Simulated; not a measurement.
## Structural relaxation of glassy 77ZrO2-23SiO2 (mol %) (90 atoms)

How does glassy 77ZrO2-23SiO2 (mol %) (90 atoms) relax, and what do bonds, charges and levels look like afterwards?

Method: Kohn-Sham DFT, r2SCAN, PAW (set soft_2), plane waves.

Report form: the programs' logs are mostly left out.

### 1. Starting point

The cell holds 90 atoms: 23 Zr, 7 Si and 60 O. Its edges and angles: a = 10.551 Å, b = 10.551 Å, c = 10.551 Å, α = 90.0°, β = 90.0°, γ = 90.0°. 90 atoms (23 Zr, 7 Si, 60 O) placed at random at 4.39 g/cm³, melted at 4000 K for 10 ps at fixed volume with the Morse and Coulomb pair potential with partial charges (Pedone, Malavasi, Menziani, Cormack and Segre, J. Phys. Chem. B 110, 11780 (2006)). Quenched from 1800 K to 300 K at 50 K/ps and fixed volume, held 10 ps at zero pressure, then minimised at fixed cell.

Before any run, some limits are plain. The quench rate of 50 K/ps is orders of magnitude faster than experiment, which tends to freeze in extra defects. The starting topology of bonds comes from the classical model. Only the Γ point is sampled, in a cell whose shortest periodic width is 11 Å.

### 2. Single point at the start

A single point comes first, to see the forces before anything moves.

input.yaml reads:

```yaml
crystal:
  lattice:
    - [10.55091, 0.0, 0.0]
    - [0.0, 10.55091, 0.0]
    - [0.0, 0.0, 10.55091]
  atoms:
    - { symbol: Zr, position: [0.13118, 0.66354, 0.18394] }
    - { symbol: Zr, position: [0.97556, 0.19603, 0.31899] }
    - { symbol: Zr, position: [0.23315, 0.5175, 0.50047] }
    - { symbol: Zr, position: [0.42636, 0.65947, 0.276] }
    - { symbol: Zr, position: [0.08428, 0.99393, 0.11319] }
    - { symbol: Zr, position: [0.62882, 0.6012, 0.51697] }
    - { symbol: Zr, position: [0.38522, 0.61207, 0.75024] }
    - { symbol: Zr, position: [0.94314, 0.35496, 0.62231] }
[... 78 atom lines left out ...]
    - { symbol: O, position: [0.23523, 0.95482, 0.46537] }
    - { symbol: O, position: [0.54107, 0.50295, 0.67781] }
    - { symbol: O, position: [0.35177, 0.9384, 0.69198] }
    - { symbol: O, position: [0.08929, 0.00159, 0.78938] }
kpoints:
  mp_grid: { grid: [1, 1, 1] }
hamiltonian:
  xc: r2scan
scf:
  occupations: { method: fixed }
output:
  forces: true
```

Run with:

```bash
$ dft run input.yaml --threads 4 --pin off --max-ram 8192MiB --backend cpu --events-out ev --progress --plain --runs-dir out
```

It took 35 s on 4 threads of Arm Neoverse V2, shared host; peak memory 3.2 GiB; 2.2 min of CPU time.

Read from the output:

- free energy: -135221.0305 eV
- free energy per atom: -1502.4559 eV/atom
- SCF cycles: 10
- r.m.s. force component: 0.7191 eV/Å
- longest force: 3.183 eV/Å
- Fermi energy: 7.383 eV

The r.m.s. force component of 0.72 eV/Å sets the starting point.

Neighbours are counted within 2.82 Å (O-Zr), 2.12 Å (O-Si).

Length of the force by element and coordination:

| element | coordination | atoms | mean length of the force (eV/Å) | spread | least | most |
| --- | --- | --- | --- | --- | --- | --- |
| O | all | 60 | 0.829 | 0.593 | 0.111 | 3.18 |
| O | 2 | 14 | 1.48 | 0.781 | 0.233 | 3.18 |
| O | 3 | 41 | 0.629 | 0.334 | 0.111 | 1.41 |
| O | 4 | 5 | 0.637 | 0.222 | 0.359 | 1.03 |
| Si | all | 7 | 1.49 | 0.867 | 0.316 | 3.12 |
| Zr | all | 23 | 1.40 | 0.702 | 0.413 | 3.18 |
| Zr | 5 | 2 | 1.55 | 0.0997 | 1.45 | 1.65 |
| Zr | 6 | 14 | 1.55 | 0.688 | 0.843 | 3.18 |
| Zr | 7 | 7 | 1.07 | 0.715 | 0.413 | 2.43 |

### 3. Relaxation

The atoms are relaxed in the fixed cell, aiming at the force tolerance of the input.

input.yaml, as its differences from that of step 2:

```diff
@@ -15 +15,4 @@
   forces: true
+relax:
+  f_tol: 0.05
+  max_steps: 120
```

Elapsed: 4.2 min, on 4 threads; peak memory 3.2 GiB.

Relaxation path:

| step | energy less that of the first step (eV) | largest force component (eV/Å) |
| --- | --- | --- |
| 1 | 0.0000 | 3.1039 |
| 2 | -1.6044 | 1.7562 |
| 3 | -2.3220 | 1.0707 |
| 4 | -2.9499 | 0.7288 |
| 5 | -3.1661 | 0.4892 |
| 6 | -3.1704 | 0.3036 |
| 7 | -3.2441 | 0.0914 |
| 8 | -3.2520 | 0.0476 |

The atoms that moved most (Å):

| atom | dx | dy | dz | length |
| --- | --- | --- | --- | --- |
| Zr16 | 0.194 | 0.190 | -0.287 | 0.396 |
| Zr3 | 0.373 | -0.027 | -0.039 | 0.376 |
| O57 | -0.279 | 0.192 | 0.160 | 0.375 |
| O87 | -0.033 | -0.070 | 0.300 | 0.310 |
| O82 | 0.007 | -0.278 | 0.042 | 0.281 |
| Zr14 | 0.275 | 0.006 | -0.012 | 0.275 |
| O48 | -0.014 | 0.010 | 0.273 | 0.274 |
| Zr10 | 0.134 | -0.032 | -0.217 | 0.257 |

The relaxation changed the energy by -36.1 meV/atom, and atoms moved by 0.16 Å r.m.s., 0.40 Å at most.

### 4. Structure statistics after relaxation

Bonds before and after, by the cutoffs listed below:

| pair | bonds before | bonds after | mean before (Å) | mean after (Å) | spread before (Å) | spread after (Å) |
| --- | --- | --- | --- | --- | --- | --- |
| O-Zr | 144 | 145 | 2.158 | 2.156 | 0.135 | 0.158 |
| O-Si | 28 | 28 | 1.616 | 1.632 | 0.049 | 0.026 |

Density 4.60 g/cm³, 13.05 Å³ an atom.

g(r), total and by pair (bins of 0.2 Å):

| r (Å) | total | O-O | O-Zr | O-Si | Zr-Zr | Zr-Si | Si-Si |
| --- | --- | --- | --- | --- | --- | --- | --- |
| 1.50 | 0.14 | 0.00 | 0.00 | 1.34 | 0.00 | 0.00 | 0.00 |
| 1.70 | 1.07 | 0.00 | 0.00 | 10.35 | 0.00 | 0.00 | 0.00 |
| 1.90 | 0.51 | 0.00 | 1.49 | 0.00 | 0.00 | 0.00 | 0.00 |
| 2.10 | 2.25 | 0.00 | 6.59 | 0.00 | 0.00 | 0.00 | 0.00 |
| 2.30 | 0.72 | 0.00 | 2.10 | 0.00 | 0.00 | 0.00 | 0.00 |
| 2.50 | 0.65 | 1.22 | 0.33 | 0.00 | 0.00 | 0.00 | 0.00 |
| 2.70 | 1.24 | 2.68 | 0.14 | 0.00 | 0.00 | 0.00 | 0.00 |
| 2.90 | 0.97 | 1.96 | 0.12 | 0.00 | 0.00 | 1.02 | 2.15 |
| 3.10 | 1.04 | 1.84 | 0.17 | 0.91 | 0.37 | 0.89 | 1.96 |
| 3.30 | 0.87 | 1.18 | 0.21 | 0.20 | 3.06 | 1.34 | 0.00 |
| 3.50 | 1.00 | 0.62 | 0.63 | 1.44 | 2.77 | 4.71 | 0.00 |
| 3.70 | 0.83 | 0.50 | 0.92 | 1.14 | 1.92 | 1.25 | 0.00 |
| 3.90 | 0.92 | 0.61 | 0.87 | 2.05 | 1.96 | 0.19 | 1.21 |
| 4.10 | 1.15 | 1.05 | 1.43 | 1.27 | 0.95 | 0.18 | 0.00 |
| 4.30 | 1.10 | 0.70 | 1.64 | 1.57 | 0.49 | 0.48 | 3.08 |
| 4.50 | 1.02 | 0.71 | 1.55 | 1.05 | 0.26 | 0.86 | 1.95 |
| 4.70 | 1.10 | 0.92 | 1.51 | 0.76 | 0.49 | 1.44 | 1.76 |
| 4.90 | 1.07 | 1.16 | 1.13 | 0.65 | 0.88 | 1.08 | 0.77 |
| 5.10 | 0.97 | 1.17 | 0.86 | 0.59 | 0.74 | 1.11 | 0.74 |

Bonds by pair of elements; cutoffs follow the first minimum of g(r), held within bounds set by covalent radii, and pairs that aren't listed don't count as bonded:

| pair A-B | cutoff (Å) | bonds | mean length (Å) | spread (Å) | shortest (Å) | B about A | A about B |
| --- | --- | --- | --- | --- | --- | --- | --- |
| O-Zr | 2.88 | 145 | 2.16 | 0.158 | 1.93 | 2.42 | 6.30 |
| O-Si | 2.08 | 28 | 1.63 | 0.026 | 1.58 | 0.467 | 4 |

How many atoms have how many bonded neighbours:

| element | mean | 2 | 3 | 4 | 5 | 6 | 7 | 8 |
| --- | --- | --- | --- | --- | --- | --- | --- | --- |
| O | 2.88 | 13 | 41 | 6 | 0 | 0 | 0 | 0 |
| Si | 4 | 0 | 0 | 7 | 0 | 0 | 0 | 0 |
| Zr | 6.30 | 0 | 0 | 0 | 4 | 10 | 7 | 2 |

Bond angles, per cent of each kind in bins of 5°:

| angle (°) | O-Zr-O | Zr-O-Zr | Si-O-Zr | O-Si-O |
| --- | --- | --- | --- | --- |
| 55–60 | 0.3 | 0.0 | 0.0 | 0.0 |
| 60–65 | 1.0 | 0.0 | 0.0 | 0.0 |
| 65–70 | 4.1 | 0.0 | 0.0 | 0.0 |
| 70–75 | 11.7 | 0.0 | 0.0 | 0.0 |
| 75–80 | 13.0 | 0.0 | 0.0 | 0.0 |
| 80–85 | 7.9 | 0.0 | 0.0 | 0.0 |
| 85–90 | 9.2 | 2.4 | 2.2 | 0.0 |
| 90–95 | 5.9 | 6.4 | 6.7 | 2.4 |
| 95–100 | 6.1 | 10.4 | 8.9 | 11.9 |
| 100–105 | 6.9 | 24.0 | 4.4 | 7.1 |
| 105–110 | 2.5 | 16.0 | 2.2 | 33.3 |
| 110–115 | 1.8 | 4.8 | 0.0 | 26.2 |
| 115–120 | 3.8 | 5.6 | 4.4 | 16.7 |
| 120–125 | 2.0 | 4.0 | 6.7 | 2.4 |
| 125–130 | 2.3 | 8.0 | 15.6 | 0.0 |
| 130–135 | 1.5 | 6.4 | 13.3 | 0.0 |
| 135–140 | 2.3 | 4.0 | 13.3 | 0.0 |
| 140–145 | 3.8 | 4.8 | 4.4 | 0.0 |
| 145–150 | 2.5 | 1.6 | 4.4 | 0.0 |
| 150–155 | 2.3 | 0.8 | 6.7 | 0.0 |
| 155–160 | 3.6 | 0.0 | 2.2 | 0.0 |
| 160–165 | 2.3 | 0.0 | 2.2 | 0.0 |
| 165–170 | 1.8 | 0.0 | 2.2 | 0.0 |
| 170–175 | 1.0 | 0.0 | 0.0 | 0.0 |
| 175–180 | 0.5 | 0.8 | 0.0 | 0.0 |

Bond angles (no mean is given where the spread exceeds 20°):

| angle | count | mean (°) | spread (°) |
| --- | --- | --- | --- |
| O-Zr-O | 393 | - | - |
| Zr-O-Zr | 125 | 113 | 16.6 |
| Si-O-Zr | 45 | - | - |
| O-Si-O | 42 | 109 | 6.7 |
| Si-O-Si | 2 | 143 | 12.9 |

Bond length by coordination (bonds to H left out):

| element | coordination | atoms | mean bond length (Å) |
| --- | --- | --- | --- |
| O | 2 | 13 | 1.87 |
| O | 3 | 41 | 2.08 |
| O | 4 | 6 | 2.23 |
| Zr | 5 | 4 | 2.06 |
| Zr | 6 | 10 | 2.12 |
| Zr | 7 | 7 | 2.19 |
| Zr | 8 | 2 | 2.28 |

For some of the pairs, g(r) has its first main peak near 2.7 Å (O-O), 2.1 Å (O-Zr), 1.6 Å (O-Si), 3.4 Å (Zr-Zr) and 3.5 Å (Zr-Si). Counting bonds as in the table, 68 % of O atoms have 3, all Si atoms have 4 and 43 % of Zr atoms have 6 bonded neighbours.

### 5. Single point at the relaxed geometry

The electronic structure is read at the final geometry, in a run of its own.

input.yaml reads:

```yaml
crystal:
  lattice:
    - [10.55091, 0.0, 0.0]
    - [0.0, 10.55091, 0.0]
    - [0.0, 0.0, 10.55091]
  atoms:
    - { symbol: Zr, position: [0.12805, 0.67831, 0.19434] }
    - { symbol: Zr, position: [0.97219, 0.20262, 0.32106] }
    - { symbol: Zr, position: [0.26854, 0.51496, 0.49677] }
    - { symbol: Zr, position: [0.42919, 0.66323, 0.27689] }
    [... 80 atom lines left out ...]
    - { symbol: O, position: [0.27974, 0.77246, 0.85213] }
    - { symbol: O, position: [0.9195, 0.36487, 0.91124] }
    - { symbol: O, position: [0.23208, 0.94819, 0.49378] }
    - { symbol: O, position: [0.53553, 0.50806, 0.68452] }
    - { symbol: O, position: [0.37205, 0.93463, 0.68491] }
    - { symbol: O, position: [0.08961, 0.99865, 0.76801] }
kpoints:
  mp_grid: { grid: [1, 1, 1] }
hamiltonian:
  xc: r2scan
scf:
  occupations: { method: fixed }
output:
  forces: true
  stress: true
  populations: true
  dos:
    method: { smearing: { sigma: 0.15 } }
    de: 0.1
    projected: { site_lists: { O: [O], Si: [Si], Zr: [Zr] } }
  eigenvalues: true
  write_density: true
  write_potential: true
  volumetric_format: npy
```

Elapsed: 59 s, on 4 threads; peak memory 3.4 GiB; 3.8 min of CPU time.

Numbers from this run:

```yaml
free_energy: -135224.2825 eV
free_energy_per_atom: -1502.4920 eV/atom
scf_cycles: 10
pressure: -0.7151 GPa
r_m_s_force_component: 0.00979 eV/Å
longest_force: 0.05 eV/Å
fermi_energy: 7.098 eV
spacing_of_highest_filled_and_lowest_empty_level: 4.257 eV
spilling_of_the_projection: 0.006114
```

Löwdin charges by element and coordination (they lack the spilled electrons, 0.045 e an atom on average):

| element | coordination | atoms | mean charge (e) | spread | least | most |
| --- | --- | --- | --- | --- | --- | --- |
| O | all | 60 | -0.738 | 0.051 | -0.832 | -0.624 |
| O | 2 | 13 | -0.734 | 0.0616 | -0.832 | -0.624 |
| O | 3 | 41 | -0.741 | 0.0495 | -0.822 | -0.66 |
| O | 4 | 6 | -0.732 | 0.031 | -0.795 | -0.702 |
| Si | all | 7 | 1.75 | 0.0254 | 1.71 | 1.79 |
| Zr | all | 23 | 1.57 | 0.0382 | 1.50 | 1.65 |
| Zr | 5 | 4 | 1.58 | 0.0408 | 1.54 | 1.65 |
| Zr | 6 | 10 | 1.57 | 0.0413 | 1.50 | 1.62 |
| Zr | 7 | 7 | 1.56 | 0.0272 | 1.50 | 1.58 |
| Zr | 8 | 2 | 1.61 | 0.0068 | 1.60 | 1.61 |

Density of states as counts of states in windows of 1 eV (from the Fermi level), total and the larger projections:

| from (eV) | to (eV) | total | O p | Zr d |
| --- | --- | --- | --- | --- |
| -14 | -9 | 0.0 | 0.0 | 0.0 |
| -9 | -8 | 1.9 | 1.3 | 0.0 |
| -8 | -7 | 2.2 | 1.5 | 0.1 |
| -7 | -6 | 9.8 | 6.6 | 0.8 |
| -6 | -5 | 14.5 | 10.5 | 1.7 |
| -5 | -4 | 41.6 | 30.2 | 7.0 |
| -4 | -3 | 69.9 | 53.2 | 12.7 |
| -3 | -2 | 72.5 | 59.8 | 8.9 |
| -2 | -1 | 81.8 | 72.5 | 6.0 |
| -1 | 0 | 64.0 | 59.6 | 2.6 |
| 0 | 1 | 1.8 | 1.7 | 0.1 |
| 1 | 4 | 0.0 | 0.0 | 0.0 |
| 4 | 5 | 32.5 | 3.3 | 27.0 |

With fixed occupations the program's Fermi level is the highest filled level; weight inside the gap is the broadening of levels at its edges.

Between -26 and -14 eV lie 131 more states.

The stored curve holds about 491 of the 664 electrons; the rest, give or take the few that broadening carries across the Fermi level, lie in deeper levels below its range.

The levels nearest the highest filled one (over half full), pooled over k-points and spins:

| level less the highest filled one (eV) | occupation |
| --- | --- |
| -0.366 | 2 |
| -0.344 | 2 |
| -0.298 | 2 |
| -0.183 | 2 |
| -0.131 | 2 |
| 0 | 2 |
| 4.26 | 0 |
| 4.36 | 0 |
| 4.39 | 0 |
| 4.44 | 0 |
| 4.53 | 0 |
| 4.55 | 0 |

Mean Löwdin charges: O -0.74, Si +1.75, Zr +1.57 e (they miss 0.61 % of the electrons, so they add up to more than the cell's charge). The largest share in the top eV of filled states is O p (94 % of the projected weight), and in the lowest eV of empty states Zr d (85 % of the projected weight).

A closer look about Zr14, which has 8 bonded neighbours where the commonest count for Zr is 6: 18 atoms, nearest first, numbered in the order of the input, with positions taken from that point.

| atom | x | y | z | distance (Å) | bonds | Löwdin charge (e) |
| --- | --- | --- | --- | --- | --- | --- |
| Zr14 | 0.00 | 0.00 | 0.00 | 0.00 | 8 | 1.61 |
| O84 | -0.08 | -0.90 | -1.81 | 2.02 | 3 | -0.69 |
| O89 | -0.90 | 0.02 | 1.88 | 2.09 | 3 | -0.70 |
| O41 | -0.20 | 2.06 | 0.48 | 2.12 | 3 | -0.78 |
| O50 | 0.91 | -1.80 | 0.90 | 2.21 | 4 | -0.73 |
| O69 | 2.05 | 0.35 | -0.89 | 2.26 | 3 | -0.74 |
| O87 | -2.38 | 0.16 | -0.13 | 2.39 | 3 | -0.81 |
| O35 | 1.73 | 0.72 | 1.74 | 2.56 | 4 | -0.74 |
| O44 | -0.76 | 1.94 | -1.94 | 2.85 | 3 | -0.82 |
| Si24 | -0.47 | 3.07 | -0.75 | 3.19 | 4 | 1.79 |
| Zr18 | 0.07 | 1.80 | 2.68 | 3.23 | 6 | 1.59 |
| Zr23 | 2.03 | -0.74 | -2.65 | 3.42 | 6 | 1.57 |
| Zr16 | -2.80 | -0.77 | 1.90 | 3.47 | 7 | 1.58 |
| O47 | -1.96 | -2.66 | 1.15 | 3.50 | 3 | -0.71 |
| Zr11 | 2.17 | -1.23 | 2.49 | 3.53 | 6 | 1.55 |
| Zr15 | 3.43 | 1.12 | 0.51 | 3.64 | 6 | 1.62 |
| O43 | 1.75 | -2.71 | -1.85 | 3.72 | 4 | -0.72 |
| Zr4 | -0.30 | -2.84 | -2.42 | 3.75 | 7 | 1.50 |

The column of bonds counts only the pairs O-Zr within 2.88 Å, O-Si within 2.08 Å; other neighbours, such as metal atoms beside each other in a compound, aren't counted, and periodic images can show an atom twice.

### 6. Results

```
energy change in the relaxation                  : -36.13 meV/atom
r.m.s. displacement                              : 0.1599 Å
largest displacement                             : 0.3957 Å
free energy per atom                             : -1502.4920 eV/atom
pressure                                         : -0.7151 GPa
r.m.s. force component                           : 0.00979 eV/Å
gap (highest filled to lowest empty level) : 4.257 eV
wall time of the 3 DFT runs                      : 5.7 min
```

In words: Relaxation lowers the energy by 36.1 meV/atom and moves atoms by 0.16 Å r.m.s.; the r.m.s. force component goes from 0.72 to 0.0098 eV/Å. By the final cutoffs 3 of 172 bonded pairs parted and 4 joined. From the first step to the last the energy fell by 3.252 eV, and the largest move was 0.40 Å (Zr16). The O-Si bonds change most in mean length: from 1.616 Å (spread 0.049) to 1.632 Å (spread 0.026). Counting bonds as in the table, 68 % of O atoms have 3, all Si atoms have 4 and 43 % of Zr atoms have 6 bonded neighbours. The highest filled and lowest empty levels differ by 4.26 eV (at Γ alone); a semilocal functional tends to put such gaps too low. In a disordered cell it changes from sample to sample, and tail or defect levels can set it.

**Limits.** The starting topology of bonds comes from the classical model; in DFT 3 of its 172 bonded pairs passed out of the cutoffs and 4 came within them.

[Logs are printed without paths, hosts, clocks, repeated set-up lines and the standing remarks that a program may print on its own settings, such as how far it seeks lower states.]

[Hosts, paths, dates, database ids (printed as entryN), source tags and the programs' standing remarks are cut or masked in the printed files.]
